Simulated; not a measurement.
## Charge state 0 of B_N in AlN (F-43m)

One charge state (0) of a substitutional impurity in AlN (F-43m), run in a cell of 54 host atoms with 1 N taken out and 1 B put in.

Calculated with an electronic-structure code; plane-wave PAW DFT, r2SCAN; relaxation and single points of a defect supercell.

## Step 1: The structure

The cell holds 54 atoms: 27 Al, 26 N and 1 B. Cell: a = 9.269 Å, b = 9.269 Å, c = 9.269 Å, α = 60.0°, β = 60.0°, γ = 60.0°. It derives from AlN (space group F-43m). Nearest the centre at fractional (0.417, 0.417, 0.417): B28 at 0.00 Å, Al29 at 1.89 Å, Al45 at 1.89 Å, Al33 at 1.89 Å, Al27 at 1.89 Å, N30 at 3.09 Å, N24 at 3.09 Å, N12 at 3.09 Å.

Structure file:

```xyz
54
Lattice="0.0000 6.5542 6.5542 6.5542 0.0000 6.5542 6.5542 6.5542 0.0000" Properties=species:S:1:pos:R:3 pbc="T T T"
Al    0.0000    0.0000    0.0000
N     1.0924    1.0924    1.0924
Al    2.1847    2.1847    0.0000
N     3.2771    3.2771    1.0924
Al    4.3695    4.3695    0.0000
N     5.4618    5.4618    1.0924
Al    2.1847    0.0000    2.1847
N     3.2771    1.0924    3.2771
Al    4.3695    2.1847    2.1847
N     5.4618    3.2771    3.2771
Al    6.5542    4.3695    2.1847
N     7.6466    5.4618    3.2771
Al    4.3695    0.0000    4.3695
N     5.4618    1.0924    5.4618
Al    6.5542    2.1847    4.3695
N     7.6466    3.2771    5.4618
Al    8.7389    4.3695    4.3695
N     9.8313    5.4618    5.4618
Al    0.0000    2.1847    2.1847
N     1.0924    3.2771    3.2771
Al    2.1847    4.3695    2.1847
N     3.2771    5.4618    3.2771
Al    4.3695    6.5542    2.1847
N     5.4618    7.6466    3.2771
Al    2.1847    2.1847    4.3695
N     3.2771    3.2771    5.4618
Al    4.3695    4.3695    4.3695
B     5.4618    5.4618    5.4618
Al    6.5542    6.5542    4.3695
N     7.6466    7.6466    5.4618
Al    4.3695    2.1847    6.5542
N     5.4618    3.2771    7.6466
Al    6.5542    4.3695    6.5542
N     7.6466    5.4618    7.6466
Al    8.7389    6.5542    6.5542
N     9.8313    7.6466    7.6466
Al    0.0000    4.3695    4.3695
N     1.0924    5.4618    5.4618
Al    2.1847    6.5542    4.3695
N     3.2771    7.6466    5.4618
Al    4.3695    8.7389    4.3695
N     5.4618    9.8313    5.4618
Al    2.1847    4.3695    6.5542
N     3.2771    5.4618    7.6466
Al    4.3695    6.5542    6.5542
N     5.4618    7.6466    7.6466
Al    6.5542    8.7389    6.5542
N     7.6466    9.8313    7.6466
Al    4.3695    4.3695    8.7389
N     5.4618    5.4618    9.8313
Al    6.5542    6.5542    8.7389
N     7.6466    7.6466    9.8313
Al    8.7389    8.7389    8.7389
N     9.8313    9.8313    9.8313
```

The host's dielectric constants go in as inputs: 4.64 for the electrons alone, 8.51 with the ions, computed on the host (DFPT, PBEsol, on the r2SCAN cell), and a cell off the functional's own equilibrium shifts the ionic part.

The cell's shortest repeat is 9.3 Å.

The total moment is held at 2 μB.

## Step 2: Geometry, r2SCAN

Random displacements of about 0.05 Å break the site symmetry at the start, so that the relaxation can reach a distorted minimum if there is one. Forces are taken at one point at (¼, ¼, ¼). The moment is locked at 2 μB to get this spin state; other moments, where tried, are runs of their own.

File q0_M2.relax/input.yaml:

```yaml
crystal:
  lattice:
    - [0.0, 6.55418986, 6.55418986]
    - [6.55418986, 0.0, 6.55418986]
    - [6.55418986, 6.55418986, 0.0]
  atoms:
    - { symbol: Al, position: [0.0, 0.0, 0.0] }
    - { symbol: "N", position: [0.08333333, 0.08333333, 0.08333333] }
    - { symbol: Al, position: [0.0, 0.0, 0.33333333] }
    - { symbol: "N", position: [0.08333333, 0.08333333, 0.41666667] }
    - { symbol: Al, position: [0.0, 0.0, 0.66666667] }
    - { symbol: "N", position: [0.08333333, 0.08333333, 0.75] }
    - { symbol: Al, position: [0.0, 0.33333333, 0.0] }
    - { symbol: "N", position: [0.08333333, 0.41666667, 0.08333333] }
    - { symbol: Al, position: [0.0, 0.33333333, 0.33333333] }
    - { symbol: "N", position: [0.08333333, 0.41666667, 0.41666667] }
    - { symbol: Al, position: [0.0, 0.33333333, 0.66666667] }
    - { symbol: "N", position: [0.08333333, 0.41666667, 0.75] }
    - { symbol: Al, position: [0.0, 0.66666667, 0.0] }
    - { symbol: "N", position: [0.08333333, 0.75, 0.08333333] }
    - { symbol: Al, position: [0.0, 0.66666667, 0.33333333] }
    - { symbol: "N", position: [0.08333333, 0.75, 0.41666667] }
    - { symbol: Al, position: [0.0, 0.66666667, 0.66666667] }
    - { symbol: "N", position: [0.08333333, 0.75, 0.75] }
    - { symbol: Al, position: [0.33333333, 0.0, 0.0] }
    - { symbol: "N", position: [0.41666667, 0.08333333, 0.08333333] }
    - { symbol: Al, position: [0.33333333, 0.0, 0.33333333] }
    - { symbol: "N", position: [0.41666667, 0.08333333, 0.41666667] }
    - { symbol: Al, position: [0.33333333, 0.0, 0.66666667] }
    - { symbol: "N", position: [0.41666667, 0.08333333, 0.75] }
    - { symbol: Al, position: [0.33333333, 0.33333333, 0.0] }
    - { symbol: "N", position: [0.41666667, 0.41666667, 0.08333333] }
    - { symbol: Al, position: [0.33333333, 0.33333333, 0.33333333] }
    - { symbol: B, position: [0.41666667, 0.41666667, 0.41666667] }
    - { symbol: Al, position: [0.33333333, 0.33333333, 0.66666667] }
    - { symbol: "N", position: [0.41666667, 0.41666667, 0.75] }
    - { symbol: Al, position: [0.33333333, 0.66666667, 0.0] }
    - { symbol: "N", position: [0.41666667, 0.75, 0.08333333] }
    - { symbol: Al, position: [0.33333333, 0.66666667, 0.33333333] }
    - { symbol: "N", position: [0.41666667, 0.75, 0.41666667] }
    - { symbol: Al, position: [0.33333333, 0.66666667, 0.66666667] }
    - { symbol: "N", position: [0.41666667, 0.75, 0.75] }
    - { symbol: Al, position: [0.66666667, 0.0, 0.0] }
    - { symbol: "N", position: [0.75, 0.08333333, 0.08333333] }
    - { symbol: Al, position: [0.66666667, 0.0, 0.33333333] }
    - { symbol: "N", position: [0.75, 0.08333333, 0.41666667] }
    - { symbol: Al, position: [0.66666667, 0.0, 0.66666667] }
    - { symbol: "N", position: [0.75, 0.08333333, 0.75] }
    - { symbol: Al, position: [0.66666667, 0.33333333, 0.0] }
    - { symbol: "N", position: [0.75, 0.41666667, 0.08333333] }
    - { symbol: Al, position: [0.66666667, 0.33333333, 0.33333333] }
    - { symbol: "N", position: [0.75, 0.41666667, 0.41666667] }
    - { symbol: Al, position: [0.66666667, 0.33333333, 0.66666667] }
    - { symbol: "N", position: [0.75, 0.41666667, 0.75] }
    - { symbol: Al, position: [0.66666667, 0.66666667, 0.0] }
    - { symbol: "N", position: [0.75, 0.75, 0.08333333] }
    - { symbol: Al, position: [0.66666667, 0.66666667, 0.33333333] }
    - { symbol: "N", position: [0.75, 0.75, 0.41666667] }
    - { symbol: Al, position: [0.66666667, 0.66666667, 0.66666667] }
    - { symbol: "N", position: [0.75, 0.75, 0.75] }
  host:
    repeats: [3, 3, 3]
    atoms:
      - { symbol: Al, position: [0.0, 0.0, 0.0] }
      - { symbol: "N", position: [0.25, 0.25, 0.25] }
basis:
  ecutwfc: 500
  xc_grid: 2
hamiltonian:
  xc: r2scan
  pseudopotentials: { kind: paw, paw: { folder: soft_1 } }
kpoints:
  mp_grid: { grid: [1, 1, 1], shift: [0.25, 0.25, 0.25] }
magnetization:
  spin_polarized: true
  initial_magnetization: 2
  spin_locking: { lock_magnetization: hard }
scf:
  occupations: { method: fixed }
  max_iter: 80
output:
  forces: true
  charged_corrections:
    epsilon: 4.64
    static_epsilon: 8.51
    defect_position: [0.416667, 0.416667, 0.416667]
relax:
  f_tol: 0.02
  max_steps: 80
  random_displacement: { amplitude: 0.05, seed: 5336 }
checkpoint:
  write: "../q0_M2.relax.run"
  compress: false
  write_wavefunctions: true
  write_every: 100000
```

The run is started by

```
$ dft run input.yaml --threads 4 --pin off --max-ram 7536MiB --backend cpu --events-out ev --progress --plain --runs-dir out
```

Numbers of over 12 decimals in the logs are rounded to 6 here.

What it wrote:

```text
[... repeated set-up lines and file paths are left out, and long positions are rounded to six places ...]
Warning: This run holds its total moment fixed (magnetization.spin_locking.lock_magnetization: hard) and mixes its density by anderson or broyden (scf.mixing.algorithm, typed or taken by auto). [...]
Engine: dft, aarch64-unknown-linux-gnu
Pseudopotentials: kind: paw
Pseudopotential: Al, paw, valence charge 3, recommended cutoff 500 eV (meta_gga), soft_1/Al.paw
Pseudopotential: N, paw, valence charge 5, recommended cutoff 500 eV (meta_gga), soft_1/N.paw
Pseudopotential: B, paw, valence charge 3, recommended cutoff 500 eV (meta_gga), soft_1/B.paw
Functional definition: r2SCAN
  parameter k0 = 0.174
  parameter k1 = 0.065
  parameter a1 = 4.9479
  exchange = r2scan_x(k0 = k0, k1 = k1, a1 = a1)
  correlation = r2scan_c
Crystal: 54 atoms, lattice volume = 563.102 Å³
Basis set: ecut = 500 eV, 14331 PW (Γ), exchange–correlation on 144×144×144 points (8 copies of the dense FFT grid, shifted against one another)
Bands: 162, of which v1, the nominal top of the filled ones, is band 107 counted from 1 (106 counted from 0)
Symmetry: 1 space group operations
k-points: 1
Non-local potential: Al, projectors of the file, l = 0: 2, l = 1: 2, l = 2: 1
Non-local potential: N, projectors of the file, l = 0: 2, l = 1: 2, l = 2: 1
Non-local potential: B, projectors of the file, l = 0: 2, l = 1: 2, l = 2: 1
PAW form: soft (Blöchl's): semilocal exchange-correlation on the pseudo side does not see the compensation charge
PAW frozen core: Al, regenerated for the run's functional (the file was generated under x = pbe(κ = 0.804, μ = 0.219515), c = pbe(β = 0.066725))
PAW frozen core: N, regenerated for the run's functional (the file was generated under x = pbe(κ = 0.804, μ = 0.219515), c = pbe(β = 0.066725))
PAW frozen core: B, regenerated for the run's functional (the file was generated under x = pbe(κ = 0.804, μ = 0.219515), c = pbe(β = 0.066725))
PAW one-centre angular grid: Al, 302 points (default); XC on 160 Gauss nodes
PAW one-centre angular grid: N, 302 points (default); XC on 160 Gauss nodes
PAW one-centre angular grid: B, 302 points (default); XC on 223 of its mesh's 2233 points in the sphere
Initial density: superposition of atomic densities (chi_scale 0.1, normalization cell, long waves kept (reshape's long-wave potential 0.19 eV rms))
Starting moments: Σ|m| = 2 μB on 54 of 54 sites
Initial wavefunctions: pseudopotential atomic-orbital guess
Functional: x = r2scan, c = r2scan; τ floored in thin density (d = 2e-4 eV/Å³)
SCF iter   1: F=—  HF=-24855.545279 eV  |F-HF|=—  |Δ(HF+E_count)|=         —  Δρ=6.82e-2 (↑6.82e-2 ↓6.60e-2)  dr2=1.27e2  dr2_τ=3.60e0  dr2_m=3.52e-1  M=2.000 μB ∫|m|=2.014 μB  β_m=1.20  ethr=3.10e-3  ⟨swp⟩=5.0  Hψ=1052  notcnv=0  defer=102
preconditioner: auto → Resta (q_TF=auto, 2.322 Å⁻¹)  ε∞=3.3  [insulator: Δε(μ)=0.206 eV  Ē_g=14.970 eV  n_scr=112 (ndim 8)  ℏωp=22.9 eV  f_vac=0.000  ε∞_Penn≈3.3]
spin=Collinear: Resta preconditioning applied to the charge; magnetization (m = ρ↑ − ρ↓) channel mixes plain (no charge-response kernel on spin).
SCF iter   2: F=—  HF=-24831.518685 eV  |F-HF|=—  |Δ(HF+E_count)|=    2.40e1  Δρ=3.56e-2 (↑3.56e-2 ↓3.56e-2)  dr2=3.65e1  dr2_τ=2.59e-1  dr2_m=2.05e-2  M=2.000 μB ∫|m|=2.238 μB  β_m=1.20  ethr=3.10e-3  ⟨swp⟩=3.0  Hψ=565  notcnv=0  defer=105  κ⁻¹=1.0e0(r=1)
SCF iter   3: F=—  HF=-24826.912332 eV  |F-HF|=—  |Δ(HF+E_count)|=    4.61e0  Δρ=1.77e-2 (↑1.76e-2 ↓1.77e-2)  dr2=4.50e0  dr2_τ=4.78e-2  dr2_m=1.56e-2  M=2.000 μB ∫|m|=2.259 μB  β_m=1.20  ethr=3.10e-3  ⟨swp⟩=3.0  Hψ=449  notcnv=0  defer=105  κ⁻¹=6.3e-2(r=2)
SCF iter   4: F=—  HF=-24827.436905 eV  |F-HF|=—  |Δ(HF+E_count)|=   5.25e-1  Δρ=1.18e-2 (↑1.16e-2 ↓1.18e-2)  dr2=1.56e0  dr2_τ=2.27e-2  dr2_m=7.99e-4  M=2.000 μB ∫|m|=2.207 μB  β_m=1.20  ethr=2.10e-3  ⟨swp⟩=2.0  Hψ=506  notcnv=0  defer=106  κ⁻¹=7.2e-3(r=3)
SCF iter   5: F=—  HF=-24827.589378 eV  |F-HF|=—  |Δ(HF+E_count)|=   1.52e-1  Δρ=2.15e-3 (↑1.77e-3 ↓2.15e-3)  dr2=7.69e-2  dr2_τ=9.03e-4  dr2_m=1.89e-3  M=2.000 μB ∫|m|=2.192 μB  β_m=1.20  ethr=7.29e-4  ⟨swp⟩=2.0  Hψ=390  notcnv=0  defer=105  κ⁻¹=4.5e-4(r=4)
SCF iter   6: F=—  HF=-24827.602719 eV  |F-HF|=—  |Δ(HF+E_count)|=   1.33e-2  Δρ=1.05e-3 (↑1.02e-3 ↓1.05e-3)  dr2=2.13e-2  dr2_τ=2.36e-4  dr2_m=1.18e-4  M=2.000 μB ∫|m|=2.186 μB  β_m=1.20  ethr=3.59e-5  ⟨swp⟩=2.5  Hψ=507  notcnv=0  defer=106  κ⁻¹=2.7e-4(r=5)
SCF iter   7: F=—  HF=-24827.607010 eV  |F-HF|=—  |Δ(HF+E_count)|=   4.29e-3  Δρ=4.30e-4 (↑4.22e-4 ↓4.30e-4)  dr2=2.06e-3  dr2_τ=3.77e-5  dr2_m=4.07e-5  M=2.000 μB ∫|m|=2.185 μB  β_m=1.20  ethr=9.94e-6  ⟨swp⟩=2.0  Hψ=389  notcnv=0  defer=106  κ⁻¹=2.8e-5(r=6)
SCF iter   8: F=—  HF=-24827.607373 eV  |F-HF|=—  |Δ(HF+E_count)|=   3.63e-4  Δρ=2.71e-4 (↑2.71e-4 ↓2.69e-4)  dr2=9.34e-4  dr2_τ=1.29e-5  dr2_m=6.19e-6  M=2.000 μB ∫|m|=2.184 μB  β_m=1.20  ethr=9.63e-7  ⟨swp⟩=2.0  Hψ=389  notcnv=0  defer=106  κ⁻¹=4.3e-6(r=7)
SCF iter   9: F=—  HF=-24827.607689 eV  |F-HF|=—  |Δ(HF+E_count)|=   3.16e-4  Δρ=6.31e-5 (↑6.31e-5 ↓6.31e-5)  dr2=8.17e-5  dr2_τ=8.04e-7  dr2_m=1.91e-6  M=2.000 μB ∫|m|=2.184 μB  β_m=1.20  ethr=4.36e-7  ⟨swp⟩=2.0  Hψ=389  notcnv=0  defer=106  κ⁻¹=5.4e-7(r=8)
[...]
relax step   3: F+E_penalty+E_count = -24829.56402715 eV  Δ(F+E_penalty+E_count) = -2.391e-1 eV  max|allowed force component| = 1.946e0 eV/Å  Δτ_max = 0.2000 Å  (7 SCF iters, dr2 threshold 9.23e-5 eV, accepted)
relax step   4: F+E_penalty+E_count = -24829.85851271 eV  Δ(F+E_penalty+E_count) = -2.945e-1 eV  max|allowed force component| = 2.516e-1 eV/Å  Δτ_max = 0.1493 Å  (7 SCF iters, dr2 threshold 1.00e-4 eV, accepted)
relax step   5: F+E_penalty+E_count = -24829.86873025 eV  Δ(F+E_penalty+E_count) = -1.022e-2 eV  max|allowed force component| = 4.638e-2 eV/Å  Δτ_max = 0.0189 Å  (7 SCF iters, dr2 threshold 3.96e-6 eV, accepted)
relax step   6: F+E_penalty+E_count = -24829.86778251 eV  Δ(F+E_penalty+E_count) = +9.477e-4 eV  max|allowed force component| = 1.453e-1 eV/Å  Δτ_max = 0.0236 Å  (10 SCF iters, rejected (line search))
[...]
relax step   7: F+E_penalty+E_count = -24829.87000282 eV  Δ(F+E_penalty+E_count) = -1.273e-3 eV  max|allowed force component| = 1.748e-2 eV/Å  Δτ_max = 0.0085 Å  (9 SCF iters, accepted)
NSCF: frozen V_eff on 1 k-points
the band table was solved once a step of the walk had ended and its energy, with any forces and stress, was formed, with the checks that follow a solve (1862 applications of the Hamiltonian). They found nothing against the state; [...]
iter 1 solved again at ethr=6.56e-12 eV; its pass at ethr=3.10e-3 eV (dr2=1.40e-8 eV) is discarded
SCF iter   1: F=—  HF=-24829.870003 eV  |F-HF|=—  |Δ(HF+E_count)|=         —  Δρ=9.22e-7 (↑9.12e-7 ↓9.22e-7)  dr2=1.40e-8  dr2_τ=1.19e-10  dr2_m=3.52e-10  M=2.000 μB ∫|m|=2.182 μB  β_m=1.20  ethr=6.56e-12  ⟨swp⟩=1.0  Hψ=906  notcnv=0
SCF iter   2: F=-24829.870003 eV  HF=-24829.870003 eV  |F-HF|=4.48e-9  |Δ(HF+E_count)|=   5.88e-9  Δρ=6.51e-7 (↑6.45e-7 ↓6.51e-7)  dr2=7.79e-9  dr2_τ=4.10e-11  dr2_m=8.52e-11  M=2.000 μB ∫|m|=2.182 μB  ethr=6.56e-12  ⟨swp⟩=3.0  Hψ=708  notcnv=0
SCF 8 converged in 2 iterations: F = -24829.870003 eV  dr2 = 7.79e-9
NSCF: frozen V_eff on 1 k-points
the band table was solved once a step of the walk had ended and its energy, with any forces and stress, was formed, with the checks that follow a solve (1261 applications of the Hamiltonian). They found nothing against the state; [...]
SCF converged after 2 iterations
Stability not checked: this state was not tested for a lower state beside it, because the mixer in use, unlike msr1, does not test its closes by its own steps (another_mixer; see scf.mixing.algorithm and scf.lower_state_search)
Magnetization: 2.0000 μB (108.0000 up, 106.0000 down)
Absolute magnetization: 2.1877 μB (∫|ρ↑−ρ↓|, with the PAW one-centre terms)
Spin contamination: 0.0121 ħ² per cell (⟨S²⟩ above its minimum at these occupations)
Per-site moments (μB) at R_I (Å): [(-1.321345344819703e-5, 0.779956), (-0.00223074, 0.778304), (0.0019349, 0.774883), [... 51 left out ...]
Free energy (F): -24829.870003 eV
Harris-Foulkes:  -24829.870003 eV  (|F-HF|=4.48e-9)
Internal energy: -24829.870003 eV  (E = F + TS)
E sigma→0 (E₀):  -24829.870003 eV
Fermi energy:    8.424957 (↑ 8.111309, ↓ 8.424957) eV
--- Per-component energies (eV) ---
  E_band       = 325.117222
  E_kinetic    = 4192.969516
  E_local      = -5573.932482  (includes V_loc(G=0)·N_el)
  E_nonlocal   = 1153.858975
  E_hartree    = 2087.743105
  E_xc         = -2573.848745
  E_vxc        = -3141.361370  (∫ρ·V_xc dr)
  E_paw        = -16286.684567  (= ΣΔE_a)
  E_vpaw       = -648.343326  (= ΣTr[D̂ρ^β])
  E_aug_tail   = -0.000174  (compensation charges beyond the density's cutoff)
  E_vtau       = 166.439866  (kinetic-family band-sum trace: ∫τ·v_τ [+ j·A + Jᵃ·Aᵃ] dr)
  E_ewald      = -7827.565585
  E_core_change = -2.410046  (= ΣΔE_core)
  E_smearing   = -0.000000  (= −TS)
  E_closure    = 0.000000  (closes the sum)
  Σ components = -24829.870003   (vs F -24829.870003, Δ=0.00e0)
--- Forces (eV/Å), atoms counted from 1 ---
  atom   1  Al    -0.00426962    -0.00008877    -0.00368082
  atom   2  N      0.00125039    -0.00123639     0.00350993
  [... 9 atoms left out ...]
  atom  12  N      0.00314728     0.00257107     0.00586291
  [... 3 atoms left out ...]
  atom  16  N      0.00441410    -0.00098492    -0.00364087
  [... 10 atoms left out ...]
  atom  27  Al     0.01720183     0.00872778    -0.00167903
  atom  28  B     -0.01067748    -0.00616764    -0.00834898
  atom  29  Al    -0.00340537    -0.00291413    -0.00851580
  atom  30  N     -0.00034232     0.00019499     0.00519082
  [... 2 atoms left out ...]
  atom  33  Al    -0.00242673     0.00055327     0.01207827
  atom  34  N     -0.00176596     0.00052102    -0.00225242
  [... 10 atoms left out ...]
  atom  45  Al     0.00855795     0.00283791     0.01576769
  atom  46  N     -0.00275059    -0.00267825    -0.00269445
  [... 8 atoms left out ...]
  max |Σ_I F_I| component: 1.42e-2 eV/Å
--- Band table (eV) ---
  k-point 0 ↑: bands = ["-8.9437", "-8.2168", "-7.8459", "-7.8456", [... 154 left out ...] "18.0709", "18.4096", "18.7118", "18.7121"]
  k-point 0 ↓: bands = ["-8.9166", "-8.1864", "-7.8011", "-7.8005", [... 154 left out ...] "18.1763", "18.5044", "18.7547", "18.7548"]
--- Relaxed structure (7 steps of the walk, 6 accepted, 0 SCFs on fresh bases) ---
  F+E_penalty+E_count = -24829.87000282 eV   max|allowed force component| = 1.748e-2 eV/Å
  atoms:
    - { symbol: Al, position: [-0.000313, -0.000374, -0.000296] }
    - { symbol: N, position: [0.083224, 0.083185, 0.083341] }
    [... 9 atoms left out ...]
    - { symbol: N, position: [0.081675, 0.417238, 0.751920] }
    [... 3 atoms left out ...]
    - { symbol: N, position: [0.081561, 0.751783, 0.417410] }
    [... 10 atoms left out ...]
    - { symbol: Al, position: [0.325917, 0.325577, 0.325269] }
    - { symbol: B, position: [0.412220, 0.412483, 0.412766] }
    - { symbol: Al, position: [0.330787, 0.330865, 0.681710] }
    - { symbol: N, position: [0.417832, 0.417804, 0.753777] }
    [... 2 atoms left out ...]
    - { symbol: Al, position: [0.330498, 0.681564, 0.330918] }
    - { symbol: N, position: [0.417748, 0.753642, 0.417794] }
    [... 10 atoms left out ...]
    - { symbol: Al, position: [0.681455, 0.330406, 0.330786] }
    - { symbol: N, position: [0.753565, 0.417650, 0.417755] }
    [... 8 atoms left out ...]
```

Wall time 2.3 min (4 threads of Arm Neoverse V1, shared host); peak memory 1.8 GiB.

The steps of the relaxation:

```
step  energy less that of the first step (eV)  largest force component (eV/Å)
   1                                   0.0000                          2.3694
   2                                  -1.7172                          1.2155
   3                                  -1.9563                          1.9459
   4                                  -2.2508                          0.2516
   5                                  -2.2610                          0.0464
   6                                  -2.2601                          0.1453
   7                                  -2.2623                          0.0175
```

Relaxation step 6 was tried and not accepted.

The atoms that moved most (Å, from the sites as typed, ahead of the random displacement):

```
atom      dx      dy      dz  length
Al27  -0.104  -0.102  -0.099   0.176
Al29   0.082   0.081  -0.033   0.120
Al33   0.082  -0.035   0.079   0.119
Al45  -0.036   0.080   0.078   0.117
 B28  -0.053  -0.055  -0.057   0.095
 N26  -0.046  -0.046  -0.005   0.065
 N22  -0.045  -0.006  -0.045   0.064
 N10  -0.007  -0.045  -0.045   0.064
```

The largest force component ends at 0.0175 eV/Å, within the tolerance of 0.02 eV/Å. The energy fell by 2.26 eV, counted from the randomly displaced start.

Neighbours of B28 at the end:

```
atom  distance (Å)
Al27         1.973
Al29         2.040
Al33         2.040
Al45         2.041
 N10         3.074
 N22         3.076
 N26         3.079
 N12         3.105
 N24         3.106
 N16         3.107
 N32         3.108
 N40         3.109
 N44         3.110
```

(Continued in part 2 of 2.)

[Logs are printed without paths, hosts, clocks, repeated set-up lines and the standing remarks that a program may print on its own settings, such as how far it seeks lower states.]

[Hosts, paths, dates, database ids (printed as entryN), source tags and the programs' standing remarks are cut or masked in the printed files.]

[A defect's name tells the site on which it was built; relaxed atoms can leave that site.]

[For some hosts the program warned that the k-mesh of the response run may be too coarse for force constants and the static dielectric constant; such warnings are not shown here.]
